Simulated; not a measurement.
# From LDA to G0W0: PPbS3 (P2_1/c), part 2 of 2

How far does one-shot GW move the LDA gap of PPbS3 (P2_1/c)?

LDA, then G0W0 on it, plane waves, PAW. Known limits of the many-body steps: finite bands, screening cutoff and k mesh; no spin-orbit coupling in G0W0; screening cutoff under 40 eV in some runs.

So far. Step 2 (The LDA band structure): Over mesh and path the gap is 2.071 eV, from k = (-0.150, 0.000, 0.150) to k = (-0.500, 0.300, 0.000). The least direct gap found is 2.219 eV, at k = (-0.500, 0.350, 0.000). On the 4×4×4 mesh alone the same run gives 2.114 eV, so that mesh misses an edge of LDA: 2.114 − 2.071 = +0.043 eV. Step 3 (One-shot GW): Over all 8 irreducible mesh points the G0W0 gap is 3.089 eV, from k = (0.000, -0.500, 0.000) to k = (-0.500, 0.000, 0.000).

In doubt: masses and optical values from hybrid runs of this build are listed as unsure (in some of the runs), which bears on the screening that GW takes from such a start.

### 4. Spin-orbit coupling

This run has two-component orbitals with spin-orbit coupling.

This step: DFT, LDA with spin-orbit coupling, plane waves, PAW.

input.yaml

```yaml
crystal:
  lattice:
    - [6.7201288317, 0.0, 0.0]
    - [0.0, 7.54168117, 0.0]
    - [-6.4445218151, 0.0, 9.405765524]
  atoms:
    - { symbol: P, position: [0.37214592, 0.39146235, 0.93454498] }
    - { symbol: P, position: [0.37214592, 0.10853765, 0.43454498] }
    - { symbol: P, position: [0.62785408, 0.60853765, 0.06545502] }
    - { symbol: P, position: [0.62785408, 0.89146235, 0.56545502] }
    - { symbol: Pb, position: [0.28345885, 0.87921129, 0.74889523] }
    - { symbol: Pb, position: [0.71654115, 0.37921129, 0.75110477] }
    - { symbol: Pb, position: [0.71654115, 0.12078871, 0.25110477] }
    - { symbol: Pb, position: [0.28345885, 0.62078871, 0.24889523] }
    - { symbol: S, position: [0.77680233, 0.80977658, 0.46243223] }
    - { symbol: S, position: [0.41051231, 0.79992893, 0.05934958] }
    - { symbol: S, position: [0.41051231, 0.70007107, 0.55934958] }
    - { symbol: S, position: [0.22319767, 0.30977658, 0.03756777] }
    - { symbol: S, position: [0.1348319, 0.49586517, 0.74069272] }
    - { symbol: S, position: [0.1348319, 0.00413483, 0.24069272] }
    - { symbol: S, position: [0.58948769, 0.20007107, 0.94065042] }
    - { symbol: S, position: [0.22319767, 0.19022342, 0.53756777] }
    - { symbol: S, position: [0.8651681, 0.50413483, 0.25930728] }
    - { symbol: S, position: [0.58948769, 0.29992893, 0.44065042] }
    - { symbol: S, position: [0.8651681, 0.99586517, 0.75930728] }
    - { symbol: S, position: [0.77680233, 0.69022342, 0.96243223] }
kpoints:
  mp_grid: { grid: [4, 4, 4] }
  band_path:
    path:
      - [0.0, 0.0, 0.0]
      - [0.0, 0.5, 0.0]
      - [0.0, 0.5, 0.5]
      - [0.0, 0.0, 0.5]
      - [-0.5, 0.0, 0.5]
      - [-0.5, 0.5, 0.5]
      - [-0.5, 0.5, 0.0]
      - [-0.5, 0.0, 0.0]
      - [-0.15, 0.0, 0.15]
      - [-0.5, 0.3, 0.0]
      - [-0.5, 0.35, 0.0]
    npoints: 1
hamiltonian:
  xc: lda
scf:
  occupations: { method: fixed }
  n_extra_bands: 20
magnetization:
  noncollinear: true
  spin_orbit: true
output:
  eigenvalues: true
```

Started as:

```console
$ dft run input.yaml --threads 24 --pin off --max-ram 82944MiB --backend cuda --events-out ev --progress --plain --runs-dir out --devices 1 --max-vram 78GiB
```

Numbers of over 12 decimals in the logs are rounded to 6 here.

Output:

```text
[...]
GPUs: using 1 of 1 available (devices: 1).
[...]
non-collinear run that drives no moment, with spin-orbit: no starting moment large enough to seed its density (crystal.atoms[].spin), no starting occupations that ask for one, no magnetisation constraint and no magnetic field, so the semilocal B_xc is pinned to zero
[...]
Crystal: 20 atoms, lattice volume = 476.694 Å³
Basis set: ecut = 420 eV, 9317 PW (Γ)
Bands: 168, of which v1, the nominal top of the filled ones, is band 148 counted from 1 (147 counted from 0)
Symmetry: 4 space group operations + 4 with time reversal
[...]
k-points: 30 of 64
Projection manifold: j_resolved (fully-relativistic pseudo-atomic orbitals)
[...]
SCF iter   1: F=—  HF=-59904.931304 eV  |F-HF|=—  |Δ(HF+E_count)|=         —  Δρ=3.61e-2  dr2=7.51e0  dr2_m=0.00e0 (ungated)  ethr=3.10e-3  |M|=0.00e0 ∫|m|=0.00e0 μB  |m|>n=0.0e0 m-floor=0.0e0 τ_xc=0.0e0  β_m=0.30  ⟨swp⟩=5.0  Hψ=12114  notcnv=0  defer=404
[...]
spin=Noncollinear: Resta preconditioning applied to the charge; magnetization (m_x, m_y, m_z) channels mix plain (no charge-response kernel on spin).
SCF iter   2: F=—  HF=-59903.518284 eV  |F-HF|=—  |Δ(HF+E_count)|=    1.41e0  Δρ=2.47e-2  dr2=3.16e0  dr2_m=0.00e0 (ungated)  ethr=3.10e-3  |M|=0.00e0 ∫|m|=0.00e0 μB  |m|>n=0.0e0 m-floor=0.0e0 τ_xc=0.0e0  β_m=0.58  ⟨swp⟩=1.0  Hψ=2971  notcnv=0  defer=446
[...]
SCF iter   4: F=—  HF=-59902.608412 eV  |F-HF|=—  |Δ(HF+E_count)|=   8.63e-3  Δρ=1.18e-3  dr2=2.19e-2  dr2_m=0.00e0 (ungated)  ethr=4.53e-5  |M|=0.00e0 ∫|m|=0.00e0 μB  |m|>n=0.0e0 m-floor=0.0e0 τ_xc=0.0e0  β_m=0.70  ⟨swp⟩=3.0  Hψ=5896  notcnv=0  defer=480
[...]
SCF 1 converged in 9 iterations: F = -59902.603831 eV  dr2 = 1.11e-8
[...]
SCF converged after 9 iterations
[...]
```

Elapsed: 4.5 s, on 1 × NVIDIA GB200 (shared by 2 runs) with 24 threads of Arm Neoverse V2, shared host; peak memory 2 GiB.

This step gave:

```
gap                  : 1.813 eV
valence top at       : k = (-0.150, 0.000, 0.150)
conduction bottom at : k = (-0.500, 0.000, 0.250)
least direct gap     : 1.930 eV
```

Over mesh and listed points the gap is 1.813 eV, from k = (-0.150, 0.000, 0.150) to k = (-0.500, 0.000, 0.250). The least direct gap found is 1.930 eV, at k = (-0.500, 0.000, 0.250). On the 4×4×4 mesh alone the same run gives 1.836 eV, so that mesh misses an edge of LDA+SOC: 1.836 − 1.813 = +0.023 eV. LDA+SOC against LDA: 1.813 − 2.071 = −0.258 eV. Mesh, set of files and cutoff are the same, but the conduction bottom lies at another k point, so this need not be the shift of one pair of states. The spin-orbit run sees mesh and listed points alone, so its gap is an upper bound: the coupling can move an edge off these points, and the change over the zone, its sign included where it is small, is not known.

### 5. Side by side

Each gap is the least one over the points named; times are wall times on shared hosts, not benchmarks. A G0W0 time includes the run's own self-consistent start. Runs with listed points see these and the mesh alone, so an edge that moves elsewhere is missed. Rows marked * are further runs, not shown as steps, whose inputs differ from the G0W0 step on the same start in the columns given; solver thresholds can differ too.

```tsv
level	mesh	files, cutoff	bands summed, screening	points	gap (eV)	valence top	conduction bottom	least direct gap (eV)	time
LDA	4×4×4	soft_2 PAW, 420 eV	-	mesh and path	2.071	(-0.150, 0.000, 0.150)	(-0.500, 0.300, 0.000)	2.219	3.9 s
LDA+SOC	4×4×4	soft_2 PAW, 420 eV	-	mesh and listed points	1.813	(-0.150, 0.000, 0.150)	(-0.500, 0.000, 0.250)	1.930	4.5 s
G0W0@LDA*	2×2×2	soft_2 PAW, 420 eV	225, 27 eV	all 8 irreducible mesh points	3.028	(0.000, -0.500, 0.000)	(-0.500, -0.500, 0.000)	3.050	4.8 s
G0W0@LDA*	2×2×2	soft_2 PAW, 420 eV	503, 54 eV	all 8 irreducible mesh points	3.036	(0.000, -0.500, 0.000)	(-0.500, 0.000, 0.000)	3.064	6.7 s
G0W0@LDA	2×2×2	soft_2 PAW, 420 eV	998, 90 eV	all 8 irreducible mesh points	3.089	(0.000, -0.500, 0.000)	(-0.500, 0.000, 0.000)	3.122	16 s
G0W0@LDA*	2×2×2	soft_2 PAW, 420 eV	503, 54 eV, plasmon pole	all 8 irreducible mesh points	3.031	(0.000, -0.500, 0.000)	(-0.500, 0.000, 0.000)	3.055	7.3 s
```

### 6. Outcome

```json
{
 "LDA gap over mesh and path": "2.071 eV, from k = (-0.150, 0.000, 0.150) to k = (-0.500, 0.300, 0.000)",
 "G0W0@LDA gap over all 8 irreducible mesh points": "3.089 eV, from k = (0.000, -0.500, 0.000) to k = (-0.500, 0.000, 0.000)",
 "LDA+SOC gap over mesh and listed points": "1.813 eV",
 "GW settings": "2×2×2 mesh, 924 empty bands, screening to 90 eV",
 "known limits": "finite bands, screening cutoff and k mesh; no spin-orbit coupling in G0W0; screening cutoff under 40 eV in some runs"
}
```

In words: Over all 8 irreducible mesh points the G0W0 gap is 3.089 eV, from k = (0.000, -0.500, 0.000) to k = (-0.500, 0.000, 0.000). The LDA gap of this run on the mesh is 2.249 eV. The two states that bound the G0W0 gap lie that far apart at the start, so the correction of the gap is 3.089 − 2.249 = +0.840 eV. The valence state moves by 4.934 − 5.205 = −0.271 eV and the conduction state by 8.022 − 7.454 = +0.568 eV, on the run's own scale; how far single levels stand from their limit in bands is not shown. Over mesh and path, LDA puts the valence top at k = (-0.150, 0.000, 0.150) and conduction bottom at k = (-0.500, 0.300, 0.000), where no G0W0 correction was computed. The G0W0 gap over the whole zone is therefore not known from this run; at its settings it can only be equal to or under the 3.089 eV found, and no correction is carried over from another point. For the start itself the gap is 2.071 eV over mesh and path and 2.249 eV on the mesh of the G0W0 run, in runs that differ in mesh (4×4×4 and 2×2×2). From 225 bands and 27 eV to 998 bands and 90 eV the gap moves by 3.089 − 3.028 = +0.061 eV (rung by rung 3.028, 3.036, 3.089 eV); bands and screening cutoff rise together, so their parts are not told apart. The states that bound the gap change along the series, so no limit is drawn and it is not known. With the plasmon pole model in place of the contour deformation model and all else as in the G0W0@LDA row with 503 bands, the gap differs by 3.031 − 3.036 = −0.005 eV. G0W0 on other starts in this series, not shown as steps and not all at these settings: 3.425 eV on HSE06 (2×2×2, soft_2 PAW, 503 bands, 54 eV) and 3.610 eV on PBE0 (2×2×2, soft_2 PAW, 503 bands, 54 eV). LDA+SOC against LDA: 1.813 − 2.071 = −0.258 eV. Mesh, set of files and cutoff are the same, but the conduction bottom lies at another k point, so this need not be the shift of one pair of states. The spin-orbit run sees mesh and listed points alone, so its gap is an upper bound: the coupling can move an edge off these points, and the change over the zone, its sign included where it is small, is not known. What spin-orbit coupling does to the G0W0 levels was not computed, so no sum with the G0W0 gap is formed. The G0W0 runs are scalar-relativistic. No pair of G0W0 runs that differ in the mesh alone is shown (2×2×2 is a supercell whose nearest images lie 13 Å apart), so the error from the mesh is not known here. G0W0@LDA runs of this series with other atomic data on the same mesh, not shown as steps, give 3.029 eV (hard PAW, 600 eV, 519 bands, screening to 54 eV; the table's row with the same empty bands and screening cutoff has 3.036 eV); where bands and cutoffs differ too, the part of the files is not isolated. A screening cutoff under 40 eV is crude: G0W0@LDA with 225 bands at 27 eV.

[Paths, hosts, dates, memory and timing lines, banners, echoed tables and standing remarks are left out of the program output.]

[Logs are printed without paths, hosts, clocks, repeated set-up lines and the standing remarks that a program may print on its own settings, such as how far it seeks lower states.]

[Runs of the session that timed out or met a known fault of the program may be left out.]

[Cells called generated may have been cut or substituted from an entry of the Crystallography Open Database or the Materials Project.]

[Hosts, paths, dates, database ids (printed as entryN), source tags and the programs' standing remarks are cut or masked in the printed files.]

[Where an RPA ε∞ is given, it is that of the G0W0 mesh and is not shown converged in it. Names of k-points follow the symmetry that the program found, which can be lower than the space group named. Band edges on a path are those of the sampled points; other points can move an edge, and change direct to indirect where valleys lie close.]

[Hybrid gaps are those of their k-mesh and are not shown converged in it.]
